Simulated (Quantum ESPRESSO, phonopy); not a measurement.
# C: optical frequency at Gamma without the LO-TO term against V/V0, fitted and tested on a withheld row

System: C, 2 C in the cell, space group Fd-3m. Cell as run: a = 2.525, b = 2.525, c = 2.525 Å, angles 60.0, 60.0, 60.0°, 2 atoms. From the study “C (Fd-3m): a volume series of phonon spectra”.

Method: DFT PBE, scalar-relativistic, plane waves, GBRV ultrasoft pseudopotentials (Quantum ESPRESSO 7.5). Settings shared by all rows: cutoff 45 Ry. The q-mesh is coarse, and the expansion can converge slowly with it. The printed pressures lie 0.28 GPa below −dE/dV of the same runs on average, in a series that spans 33 GPa: energy and stress disagree, as they do when the basis is incomplete, so the pressures are not converged.

Computed values, one withheld:

```tsv
V/V0	optical frequency at Gamma without the LO-TO term (cm⁻¹)
0.97	1333.5
0.985	1313.5
1	1294.0
1.015	1275.2
1.03	1256.8
1.05	?
```

**Question.** What optical frequency at Gamma without the LO-TO term should the row at V/V0 = 1.05 hold? Fit a suitable law to the other rows.

**Law.** A mode with a constant Grüneisen parameter γ obeys ln ω = const − γ ln V, a straight line in u = ln(V/1.015). In symbols, ln ω = c0 + c1 u, with optical frequency at Gamma without the LO-TO term in cm⁻¹.

**Fit.** Least squares on 5 rows: the means are -0.0151138 for u and 7.16576 for ln ω; the sums about the means are Sxx = 0.00225132 and Sxy = -0.00222372. So c1 = Sxy/Sxx = -0.98774 and c0 = 7.16576 − c1 × (-0.0151138) = 7.15083.

```tsv
V/V0	u	ln ω	computed	fit	computed − fit
0.97	-0.045348	7.1956	1333.5	1333.58	-0.08
0.985	-0.030002	7.1805	1313.5	1313.52	-0.02
1	-0.014889	7.1655	1294.0	1294.06	-0.06
1.015	0	7.1509	1275.2	1275.16	0.04
1.03	0.01467	7.1363	1256.8	1256.82	-0.02
```

The slope gives γ = −c1 = 0.988: the frequency falls as the cell expands.

**Prediction.** At V/V0 = 1.05, u = 0.033902, the fit gives ln ω = 7.1173, so the law predicts 1233.17 cm⁻¹. The computed value is 1233.0 cm⁻¹, 0.17 below the prediction (under 0.1 % of it). The row lies beyond the fitted rows, so this is an extrapolation.

Wall times in the study that this comes from, which may hold more runs than are used here (Quantum ESPRESSO's pw.x, PBE, C, cutoff 45 Ry), all on 4 MPI ranks of Arm Neoverse V2, shared host:

| run | atoms | k-mesh | supercell | runs | wall time |
| --- | --- | --- | --- | --- | --- |
| SCF | 2 | 8×8×8 | – | 1 | 0.99 s |
| cell relaxation | 2 | 12×12×12 | – | 1 | 3.6 s |
| SCF | 2 | 12×12×12 | – | 6 | 1.4 to 1.5 s each |
| SCF | 54 in the unit cell | 3×3×3 | 3×3×3 | 6 | 2.5 to 2.8 min each |

[Logs are printed without paths, hosts, clocks, repeated set-up lines and the standing remarks that a program may print on its own settings, such as how far it seeks lower states.]

[Hosts, paths, dates, database ids (printed as entryN), source tags and the programs' standing remarks are cut or masked in the printed files.]

[A step with changed settings may run another functional than the one named; its input shows which.]
